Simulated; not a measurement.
## Molecular dynamics of Rb2S3 (Cmc2_1) (80 atoms)

Wanted: a short trajectory of Rb2S3 (Cmc2_1) (80 atoms) with its pair distributions.

Calculated with an electronic-structure code; Kohn-Sham DFT, RPBE, PAW (set soft_2), plane waves.

**1. Set-up**

The cell holds 80 atoms: 32 Rb and 48 S. Cell: a = 15.026 Å, b = 10.375 Å, c = 15.538 Å, α = 90.0°, β = 90.0°, γ = 90.0°. It derives from Rb2S3 (Cmc2_1), repeated 2×1×2. Rb2S3, space group Cmc2_1, structure from the Crystallography Open Database, 2 x 1 x 2 conventional cells; every coordinate displaced by a Gaussian of 0.06 Å.

What the set-up can't give: The Brillouin zone is sampled at Γ only, in a cell whose shortest periodic width is 10 Å.

**2. Dynamics started at 900 K**

A Langevin thermostat couples each atom to a heat bath, at the price of damped dynamics. The time step is 2.0 fs.

input.yaml

```yaml
crystal:
  lattice:
    - [15.026, 0.0, 0.0]
    - [0.0, 10.375, 0.0]
    - [0.0, 0.0, 15.538]
  atoms:
    - { symbol: Rb, position: [0.25429, 0.93322, 0.15885] }
    - { symbol: Rb, position: [0.25101, 0.08149, 0.41085] }
    - { symbol: Rb, position: [0.99991, 0.42817, 0.15971] }
    - { symbol: Rb, position: [0.00043, 0.56898, 0.40661] }
    - { symbol: Rb, position: [0.25594, 0.40506, 0.02055] }
    - { symbol: Rb, position: [0.24666, 0.61709, 0.27108] }
    - { symbol: Rb, position: [0.99718, 0.90139, 0.02487] }
    - { symbol: Rb, position: [0.99506, 0.09269, 0.26832] }
    - { symbol: S, position: [0.11243, 0.15492, 0.07521] }
    - { symbol: S, position: [0.38665, 0.8513, 0.32978] }
    - { symbol: S, position: [0.1058, 0.83486, 0.31899] }
    - { symbol: S, position: [0.38886, 0.15292, 0.06861] }
    - { symbol: S, position: [0.35856, 0.65262, 0.07784] }
    - { symbol: S, position: [0.14601, 0.33784, 0.33096] }
    - { symbol: S, position: [0.36781, 0.35473, 0.32414] }
    - { symbol: S, position: [0.13509, 0.65975, 0.07037] }
    - { symbol: S, position: [0.25555, 0.7136, 0.99825] }
    - { symbol: S, position: [0.25479, 0.2986, 0.24655] }
    - { symbol: S, position: [0.00703, 0.19756, 0.99839] }
    - { symbol: S, position: [0.01097, 0.79251, 0.245] }
    - { symbol: Rb, position: [0.25241, 0.93208, 0.65568] }
    - { symbol: Rb, position: [0.25135, 0.06946, 0.91427] }
    - { symbol: Rb, position: [0.99742, 0.41717, 0.66248] }
    - { symbol: Rb, position: [0.99216, 0.5661, 0.91384] }
    - { symbol: Rb, position: [0.25273, 0.39113, 0.5224] }
    - { symbol: Rb, position: [0.24837, 0.59729, 0.77573] }
    - { symbol: Rb, position: [0.00108, 0.89261, 0.52568] }
    - { symbol: Rb, position: [0.00866, 0.10343, 0.77738] }
    - { symbol: S, position: [0.11391, 0.15543, 0.57329] }
    - { symbol: S, position: [0.38901, 0.85132, 0.8211] }
    - { symbol: S, position: [0.11236, 0.83535, 0.82907] }
    - { symbol: S, position: [0.38187, 0.17423, 0.57118] }
    - { symbol: S, position: [0.35974, 0.6635, 0.57562] }
    - { symbol: S, position: [0.14202, 0.34222, 0.82307] }
    - { symbol: S, position: [0.3619, 0.34124, 0.82178] }
    - { symbol: S, position: [0.12947, 0.66909, 0.57939] }
    - { symbol: S, position: [0.2455, 0.70791, 0.49963] }
    - { symbol: S, position: [0.25228, 0.29881, 0.74783] }
    - { symbol: S, position: [0.99833, 0.20417, 0.50126] }
    - { symbol: S, position: [0.00374, 0.79656, 0.73709] }
    - { symbol: Rb, position: [0.74987, 0.93507, 0.15881] }
    - { symbol: Rb, position: [0.75283, 0.06419, 0.41097] }
    - { symbol: Rb, position: [0.50001, 0.43077, 0.15495] }
    - { symbol: Rb, position: [0.49797, 0.57049, 0.40648] }
    - { symbol: Rb, position: [0.75049, 0.39151, 0.02224] }
    - { symbol: Rb, position: [0.75847, 0.61005, 0.26622] }
    - { symbol: Rb, position: [0.50033, 0.89063, 0.02442] }
    - { symbol: Rb, position: [0.49793, 0.10735, 0.26712] }
    - { symbol: S, position: [0.6066, 0.16875, 0.07256] }
    - { symbol: S, position: [0.89081, 0.83244, 0.32674] }
    - { symbol: S, position: [0.6123, 0.84921, 0.32379] }
    - { symbol: S, position: [0.88766, 0.16406, 0.07727] }
    - { symbol: S, position: [0.85957, 0.66807, 0.06998] }
    - { symbol: S, position: [0.63518, 0.33076, 0.32714] }
    - { symbol: S, position: [0.8623, 0.34274, 0.33167] }
    - { symbol: S, position: [0.6385, 0.65592, 0.08432] }
    - { symbol: S, position: [0.74568, 0.70352, 0.0042] }
    - { symbol: S, position: [0.75143, 0.2933, 0.2508] }
    - { symbol: S, position: [0.49656, 0.21242, 0.99436] }
    - { symbol: S, position: [0.49595, 0.80121, 0.25598] }
    - { symbol: Rb, position: [0.74865, 0.93337, 0.66053] }
    - { symbol: Rb, position: [0.74881, 0.07746, 0.90975] }
    - { symbol: Rb, position: [0.50334, 0.43866, 0.65212] }
    - { symbol: Rb, position: [0.50203, 0.56427, 0.89936] }
    - { symbol: Rb, position: [0.75468, 0.3901, 0.52004] }
    - { symbol: Rb, position: [0.74753, 0.60747, 0.77567] }
    - { symbol: Rb, position: [0.50364, 0.88799, 0.5197] }
    - { symbol: Rb, position: [0.49925, 0.09477, 0.76755] }
    - { symbol: S, position: [0.61342, 0.15584, 0.57047] }
    - { symbol: S, position: [0.89117, 0.83849, 0.82115] }
    - { symbol: S, position: [0.61512, 0.8345, 0.82696] }
    - { symbol: S, position: [0.89068, 0.1645, 0.5782] }
    - { symbol: S, position: [0.8625, 0.66071, 0.57351] }
    - { symbol: S, position: [0.63627, 0.33658, 0.82539] }
    - { symbol: S, position: [0.85915, 0.33758, 0.82576] }
    - { symbol: S, position: [0.63709, 0.66212, 0.57927] }
    - { symbol: S, position: [0.74727, 0.70605, 0.50851] }
    - { symbol: S, position: [0.75725, 0.29718, 0.74788] }
    - { symbol: S, position: [0.49516, 0.21321, 0.49735] }
    - { symbol: S, position: [0.50507, 0.79353, 0.75301] }
kpoints:
  mp_grid: { grid: [1, 1, 1] }
hamiltonian:
  xc: rpbe
scf:
  occupations: { method: fermi_dirac, width: 0.025 }
output:
  forces: true
  stress: true
md:
  timestep: 2.0
  n_steps: 59
  ensemble: nvt_langevin
  temperature: 900
  initial_velocities: maxwell_boltzmann
  seed: 1780
```

Run with:

```console
$ dft run input.yaml --threads 4 --pin off --max-ram 8192MiB --backend cpu --events-out ev --progress --plain --runs-dir out
```

Numbers of over 12 decimals in the logs are rounded to 6 here.

Log:

```text
Warning: md: disabling space-group detection — thermal motion breaks the input geometry's symmetry, so no spatial operation reduces the k-mesh or symmetrises the density; time reversal is kept, so that k and −k are solved as one point where they differ and the mesh holds both, and exact exchange and, on two spinor components, a DFT+U term hold to it where the run has them: [...]
Warning: output.stress: scf.convergence.dr2_threshold = 8e-8 eV (the default of an md: trajectory) is looser than the 8e-9 eV advised for a printed stress (1e-10 eV for each atom of the cell: 80). What an SCF threshold leaves in a stress goes as its square root, and in the free energy as the threshold itself, and one threshold admits the most on a small cell: [...]
Engine: dft, aarch64-unknown-linux-gnu
Pseudopotentials: kind: paw
Pseudopotential: Rb, paw, valence charge 9, recommended cutoff 420 eV (normal), Rb.paw
Pseudopotential: S, paw, valence charge 6, recommended cutoff 420 eV (normal), S.paw
[... 5 lines on functional and potentials left out ...]
Crystal: 80 atoms, lattice volume = 2422.293 Å³
Basis set: ecut = 420 eV, 47323 PW (Γ), exchange–correlation on 216×144×216 points (8 copies of the dense FFT grid, shifted against one another)
Bands: 368, of which v1, the nominal top of the filled ones, is band 288 counted from 1 (287 counted from 0)
Symmetry: 1 space group operations
k-points: 1
[... 7 lines on functional and potentials left out ...]
Initial density: superposition of atomic densities (neutral atoms: chi_scale 0, normalization atom), corrected by the library's trained network
Initial wavefunctions: pseudopotential atomic-orbital guess
Functional: x = rpbe, c = pbe(β = 0.066725)
SCF iter   1: F=—  HF=-148296.976024 eV  |F-HF|=—  |Δ(HF+E_count)|=         —  Δρ=2.69e-3  dr2=2.21e-1  ethr=1.77e-3  ⟨swp⟩=7.0  Hψ=1699  notcnv=0  defer=34
preconditioner: auto → Resta (q_TF=auto, 2.147 Å⁻¹)  ε∞=3.2  [insulator: Δε(μ)=1.299 eV  Ē_g=11.435 eV  σ=0.025 eV  W_gap=1.00  n_scr=402 (ndim 8)  ℏωp=17.1 eV  f_vac=0.023  D(μ)=0.00/eV (n_scr^D=0)  ε∞_Penn≈3.2]
SCF iter   2: F=—  HF=-148296.965509 eV  |F-HF|=—  |Δ(HF+E_count)|=   1.05e-2  Δρ=1.53e-3  dr2=6.50e-2  ethr=3.83e-5  ⟨swp⟩=2.0  Hψ=494  notcnv=0  defer=74
SCF iter   3: F=—  HF=-148296.986370 eV  |F-HF|=—  |Δ(HF+E_count)|=   2.09e-2  Δρ=3.67e-4  dr2=6.72e-3  ethr=1.13e-5  ⟨swp⟩=2.0  Hψ=417  notcnv=0  defer=74
SCF iter   4: F=—  HF=-148296.988322 eV  |F-HF|=—  |Δ(HF+E_count)|=   1.95e-3  Δρ=1.22e-4  dr2=6.33e-4  ethr=1.17e-6  ⟨swp⟩=2.0  Hψ=524  notcnv=0  defer=74
SCF iter   5: F=—  HF=-148296.989313 eV  |F-HF|=—  |Δ(HF+E_count)|=   9.91e-4  Δρ=4.76e-5  dr2=8.31e-5  ethr=1.10e-7  ⟨swp⟩=2.0  Hψ=550  notcnv=0  defer=74
SCF iter   6: F=—  HF=-148296.989010 eV  |F-HF|=—  |Δ(HF+E_count)|=   3.03e-4  Δρ=1.87e-5  dr2=1.91e-5  ethr=1.44e-8  ⟨swp⟩=2.0  Hψ=550  notcnv=0  defer=74
SCF iter   7: F=—  HF=-148296.991592 eV  |F-HF|=—  |Δ(HF+E_count)|=   2.58e-3  Δρ=5.68e-6  dr2=1.04e-6  ethr=3.31e-9  ⟨swp⟩=2.0  Hψ=608  notcnv=0  defer=74
SCF iter   8: F=—  HF=-148296.991596 eV  |F-HF|=—  |Δ(HF+E_count)|=   4.10e-6  Δρ=2.17e-6  dr2=2.41e-7  ethr=1.81e-10  ⟨swp⟩=2.0  Hψ=550  notcnv=0  defer=74
SCF iter   9: F=-148296.991597 eV  HF=-148296.991597 eV  |F-HF|=1.55e-8  |Δ(HF+E_count)|=   3.32e-7  Δρ=7.82e-7  dr2=3.05e-8  ethr=1.39e-11  ⟨swp⟩=4.0  Hψ=1060  notcnv=0
SCF 1 converged in 9 iterations: F = -148296.991597 eV  dr2 = 3.05e-8
  greatest PAW one-centre occupation: 0.973 electrons in one spin orbital (limit 2), on the Rb atom at site 24 (counted from 0), in its partial waves of l = 0
md step     0: t =     0.00 fs  T =   888.8 K  F+E_penalty+E_count = -148296.99159665 eV  E_kin = 9.190386 eV  P_inst = 3.1827 GPa  (9 SCF iters)
[... from here on, the SCF cycles and remarks between the steps are left out ...]
md step     1: t =     2.00 fs  T =   858.0 K  F+E_penalty+E_count = -148296.97275883 eV  E_kin = 8.872125 eV  P_inst = 3.1865 GPa  (8 SCF iters)
md step     2: t =     4.00 fs  T =   848.7 K  F+E_penalty+E_count = -148296.94407917 eV  E_kin = 8.776541 eV  P_inst = 3.1982 GPa  (8 SCF iters)
md step     3: t =     6.00 fs  T =   875.9 K  F+E_penalty+E_count = -148296.89497096 eV  E_kin = 9.057990 eV  P_inst = 3.2340 GPa  (8 SCF iters)
md step     4: t =     8.00 fs  T =   885.6 K  F+E_penalty+E_count = -148296.80415091 eV  E_kin = 9.158029 eV  P_inst = 3.2617 GPa  (8 SCF iters)
md step     5: t =    10.00 fs  T =   903.9 K  F+E_penalty+E_count = -148296.67520183 eV  E_kin = 9.346684 eV  P_inst = 3.2852 GPa  (6 SCF iters)
md step     6: t =    12.00 fs  T =   871.6 K  F+E_penalty+E_count = -148296.51598764 eV  E_kin = 9.013088 eV  P_inst = 3.2829 GPa  (6 SCF iters)
md step     7: t =    14.00 fs  T =   843.9 K  F+E_penalty+E_count = -148296.33766059 eV  E_kin = 8.726570 eV  P_inst = 3.2732 GPa  (6 SCF iters)
md step     8: t =    16.00 fs  T =   830.0 K  F+E_penalty+E_count = -148296.14397738 eV  E_kin = 8.582910 eV  P_inst = 3.2584 GPa  (6 SCF iters)
md step     9: t =    18.00 fs  T =   847.8 K  F+E_penalty+E_count = -148295.92927621 eV  E_kin = 8.767095 eV  P_inst = 3.2520 GPa  (6 SCF iters)
md step    10: t =    20.00 fs  T =   816.9 K  F+E_penalty+E_count = -148295.70612241 eV  E_kin = 8.447381 eV  P_inst = 3.2243 GPa  (8 SCF iters)
md step    11: t =    22.00 fs  T =   802.0 K  F+E_penalty+E_count = -148295.51339155 eV  E_kin = 8.293122 eV  P_inst = 3.1985 GPa  (6 SCF iters)
md step    12: t =    24.00 fs  T =   808.3 K  F+E_penalty+E_count = -148295.35512146 eV  E_kin = 8.358653 eV  P_inst = 3.1706 GPa  (6 SCF iters)
md step    13: t =    26.00 fs  T =   750.1 K  F+E_penalty+E_count = -148295.21336620 eV  E_kin = 7.756401 eV  P_inst = 3.1167 GPa  (6 SCF iters)
md step    14: t =    28.00 fs  T =   724.7 K  F+E_penalty+E_count = -148295.07359057 eV  E_kin = 7.493596 eV  P_inst = 3.0908 GPa  (6 SCF iters)
md step    15: t =    30.00 fs  T =   691.9 K  F+E_penalty+E_count = -148294.92281518 eV  E_kin = 7.155097 eV  P_inst = 3.0686 GPa  (6 SCF iters)
md step    16: t =    32.00 fs  T =   674.7 K  F+E_penalty+E_count = -148294.76698760 eV  E_kin = 6.977112 eV  P_inst = 3.0584 GPa  (6 SCF iters)
md step    17: t =    34.00 fs  T =   679.3 K  F+E_penalty+E_count = -148294.60633134 eV  E_kin = 7.024523 eV  P_inst = 3.0763 GPa  (6 SCF iters)
md step    18: t =    36.00 fs  T =   677.1 K  F+E_penalty+E_count = -148294.41330103 eV  E_kin = 7.002013 eV  P_inst = 3.1004 GPa  (6 SCF iters)
md step    19: t =    38.00 fs  T =   683.5 K  F+E_penalty+E_count = -148294.19270214 eV  E_kin = 7.068170 eV  P_inst = 3.1332 GPa  (6 SCF iters)
md step    20: t =    40.00 fs  T =   693.7 K  F+E_penalty+E_count = -148293.97095240 eV  E_kin = 7.173126 eV  P_inst = 3.1787 GPa  (8 SCF iters)
md step    21: t =    42.00 fs  T =   675.8 K  F+E_penalty+E_count = -148293.77147314 eV  E_kin = 6.988447 eV  P_inst = 3.2152 GPa  (6 SCF iters)
md step    22: t =    44.00 fs  T =   655.7 K  F+E_penalty+E_count = -148293.60524586 eV  E_kin = 6.780293 eV  P_inst = 3.2578 GPa  (6 SCF iters)
md step    23: t =    46.00 fs  T =   664.7 K  F+E_penalty+E_count = -148293.46745823 eV  E_kin = 6.873665 eV  P_inst = 3.3103 GPa  (6 SCF iters)
[...]
md step    52: t =   104.00 fs  T =   665.4 K  F+E_penalty+E_count = -148291.33587908 eV  E_kin = 6.881061 eV  P_inst = 3.6132 GPa  (6 SCF iters)
md step    53: t =   106.00 fs  T =   661.0 K  F+E_penalty+E_count = -148291.38040016 eV  E_kin = 6.835188 eV  P_inst = 3.5992 GPa  (6 SCF iters)
md step    54: t =   108.00 fs  T =   658.1 K  F+E_penalty+E_count = -148291.44641976 eV  E_kin = 6.804917 eV  P_inst = 3.5760 GPa  (6 SCF iters)
md step    55: t =   110.00 fs  T =   627.4 K  F+E_penalty+E_count = -148291.51477420 eV  E_kin = 6.487743 eV  P_inst = 3.5391 GPa  (6 SCF iters)
md step    56: t =   112.00 fs  T =   632.1 K  F+E_penalty+E_count = -148291.58454429 eV  E_kin = 6.536235 eV  P_inst = 3.5208 GPa  (6 SCF iters)
md step    57: t =   114.00 fs  T =   645.8 K  F+E_penalty+E_count = -148291.65568465 eV  E_kin = 6.678450 eV  P_inst = 3.5134 GPa  (6 SCF iters)
md step    58: t =   116.00 fs  T =   667.3 K  F+E_penalty+E_count = -148291.72557750 eV  E_kin = 6.900689 eV  P_inst = 3.5186 GPa  (6 SCF iters)
md step    59: t =   118.00 fs  T =   654.1 K  F+E_penalty+E_count = -148291.79903725 eV  E_kin = 6.763589 eV  P_inst = 3.5128 GPa  (8 SCF iters)
SCF converged after 8 iterations
Free energy (F): -148291.799037 eV
Harris-Foulkes:  -148291.799037 eV  (|F-HF|=2.94e-8)
Internal energy: -148291.799036 eV  (E = F + TS)
E sigma→0 (E₀):  -148291.799037 eV
Entropy (-TS):   -0.000001 eV (-0.000 meV/atom)
Fermi energy:    5.356633 eV
--- Per-component energies (eV) ---
  E_band       = -2827.001695
  E_kinetic    = 11347.825773
  E_local      = -24424.269242  (includes V_loc(G=0)·N_el)
  E_nonlocal   = 6859.721153
  E_hartree    = 6696.548615
  E_xc         = -8905.400896
  E_vxc        = -8624.072490  (∫ρ·V_xc dr)
  E_paw        = -112935.359337  (= ΣΔE_a)
  E_vpaw       = -1379.304450  (= ΣTr[D̂ρ^β])
  E_aug_tail   = 0.000058  (compensation charges beyond the density's cutoff)
  E_ewald      = -26926.994873
  E_core_change = -3.870288  (= ΣΔE_core)
  E_smearing   = -0.000001  (= −TS)
  E_closure    = -0.000000  (closes the sum)
  Σ components = -148291.799037   (vs F -148291.799037, Δ=0.00e0)
--- Forces (eV/Å), atoms counted from 1 ---
  atom   1  Rb     0.79722433    -0.49202272    -0.17979596
  atom   2  Rb     0.11101187    -0.19021391    -0.30376647
  atom   3  Rb    -0.36483539     0.02165987    -0.23791700
  atom   4  Rb    -0.45617126    -0.48045379    -0.34952754
  atom   5  Rb    -0.44964516    -0.39578922     0.04067059
  atom   6  Rb     0.69781483    -0.22516016     0.14507087
  atom   7  Rb     0.32190548    -0.34467246    -0.13131524
  atom   8  Rb    -0.15705205    -0.03707945    -0.10192644
  atom   9  S     -0.89040609     0.37712741    -0.39245848
  atom  10  S      0.88745144    -0.11368329    -0.04783516
  atom  11  S     -1.25180261    -0.10494786    -0.34080045
  atom  12  S     -0.09747615     0.27524101    -0.18136181
  atom  13  S     -0.17679637    -0.53221855     0.57041334
  atom  14  S     -0.94298903     0.20276676     0.88979808
[...]
atom  79  S     -0.24879030     0.24702684    -0.01906850
  atom  80  S     -0.12953066    -0.43534199     1.39004256
  max |Σ_I F_I| component: 3.37e-5 eV/Å
--- Stress (GPa, compression-positive) ---
        3.273399      -0.230697       0.085886
       -0.230697       3.416261       0.125387
        0.085886       0.125387       2.954109
  P = ⅓ Tr σ = 3.2146 GPa (32.146 kbar)
--- MD trajectory: 59 steps, t = 0.0 → 118.0 fs ---
  final state: T = 654.1 K   F+E_penalty+E_count = -148291.79903725 eV   E_kin = 6.763589 eV
```

Wall time 16 min (4 threads of Arm Neoverse V2, shared host); peak memory 2.8 GiB.

In the SCF lines HF is the Harris–Foulkes energy and dr2 the Hartree energy of the density residual, in eV; the loop may stop once dr2 is under the threshold and the program's other checks hold. Hψ counts applications of the Hamiltonian.

The program notes that the SCF threshold is loose for the stress and it switched symmetry off.

The trajectory, sampled:

```csv
time (fs),T (K),potential (meV/atom)
0.0,889,0.0
8.0,886,2.3
16.0,830,10.6
24.0,808,20.5
32.0,675,27.8
40.0,694,37.8
48.0,651,45.1
56.0,732,46.6
62.0,736,50.7
70.0,688,61.6
78.0,589,70.7
86.0,641,69.6
94.0,701,66.5
102.0,698,70.7
110.0,627,68.5
118.0,654,64.9
```

Mean square displacement from the first frame to the last: Rb 0.13 Å², S 0.15 Å².

Table of mean square displacement by time lag:

```csv
time lag (fs),Rb (Å²),S (Å²)
2.0,8.4e-5,2.1e-4
4.0,3.3e-4,8.3e-4
6.0,7.4e-4,0.00185
8.0,0.00131,0.00324
10.0,0.00202,0.00498
14.0,0.00385,0.00939
16.0,0.00496,0.0120
18.0,0.00619,0.0148
20.0,0.00752,0.0178
22.0,0.00896,0.0210
26.0,0.0121,0.0277
28.0,0.0138,0.0312
30.0,0.0156,0.0347
32.0,0.0175,0.0382
34.0,0.0195,0.0417
38.0,0.0236,0.0486
40.0,0.0257,0.0521
42.0,0.0279,0.0554
44.0,0.0301,0.0588
46.0,0.0324,0.0621
50.0,0.0371,0.0685
52.0,0.0395,0.0716
54.0,0.0419,0.0747
56.0,0.0443,0.0777
60.0,0.0492,0.0837
```

Over the second half of 118 fs the temperature averages 664 K with swings of 40 K r.m.s. From first frame to last S has the largest mean square displacement, 0.15 Å² at the end; the farthest move is 0.81 Å. The mean temperature of 664 K lies well off the 900 K of the input, so the thermostat hasn't yet brought the run to equilibrium. The run spans 0.12 ps, too short for its means to be equilibrium values.

**3. Structure statistics late in the run**

The g(r) is a mean over the second half; what follows it is taken at the last frame.

Density 2.93 g/cm³, 30.28 Å³ an atom.

Mean of 16 frames. Pair distribution functions g(r), in bins of 0.2 Å:

```csv
r (Å),total,S-S,S-Rb,Rb-Rb
1.80,0.01,0.03,0.00,0.00
2.00,0.95,2.65,0.00,0.00
2.20,1.18,3.27,0.00,0.00
2.40,0.02,0.05,0.00,0.00
2.60,0.00,0.00,0.00,0.00
2.80,0.00,0.00,0.00,0.00
3.00,0.71,0.02,1.45,0.04
3.20,1.78,0.55,3.24,0.15
3.40,2.10,0.84,3.66,0.28
3.60,1.58,0.87,2.58,0.20
3.80,1.31,0.82,1.75,1.12
4.00,1.19,0.71,1.30,1.90
4.20,1.19,0.73,1.04,2.71
4.40,0.95,0.66,0.76,2.19
4.60,0.56,0.31,0.44,1.48
4.80,0.59,0.66,0.38,1.09
5.00,0.75,1.09,0.53,0.64
5.20,0.92,1.52,0.63,0.44
5.40,0.92,1.54,0.66,0.28
5.60,0.91,1.46,0.69,0.33
5.80,0.95,1.41,0.79,0.40
6.00,1.15,1.54,0.90,1.03
6.20,1.23,1.60,0.82,1.61
6.40,1.15,1.42,0.84,1.45
6.60,1.17,1.06,1.03,1.82
6.80,1.11,0.79,1.27,1.36
7.00,0.97,0.60,1.20,1.10
7.20,1.01,0.76,1.14,1.16
```

Bonds by pair of elements; cutoffs follow the first minimum of g(r), held within bounds set by covalent radii, and pairs that aren't listed don't count as bonded:

```csv
pair A-B,cutoff (Å),bonds,mean length (Å),spread (Å),shortest (Å),B about A,A about B
S-S,2.68,32,2.12,0.076,2.00,1.33,1.33
S-Rb,4.23,292,3.56,0.326,2.92,6.08,9.12
```

The cutoff for S-Rb falls short of the minimum of g(r), so counts run low and odd coordinations can be artefacts.

How many atoms have how many bonded neighbours:

```csv
element,mean,6,7,8,9,10,11
Rb,9.12,0,0,7,16,7,2
S,7.42,1,35,5,5,2,0
```

Bond length by coordination (bonds to H left out):

```csv
element,coordination,atoms,mean bond length (Å)
Rb,8,7,3.51
Rb,9,16,3.57
Rb,10,7,3.57
Rb,11,2,3.60
S,6,1,3.29
S,7,35,3.26
S,8,5,3.36
S,9,5,3.41
S,10,2,3.52
```

For some of the pairs, g(r) has its first main peak near 2.12 Å (S-S), 3.33 Å (S-Rb) and 4.23 Å (Rb-Rb).

(Part 1 of 2 ends here.)

[Logs are printed without paths, hosts, clocks, repeated set-up lines and the standing remarks that a program may print on its own settings, such as how far it seeks lower states.]

[Hosts, paths, dates, database ids (printed as entryN), source tags and the programs' standing remarks are cut or masked in the printed files.]
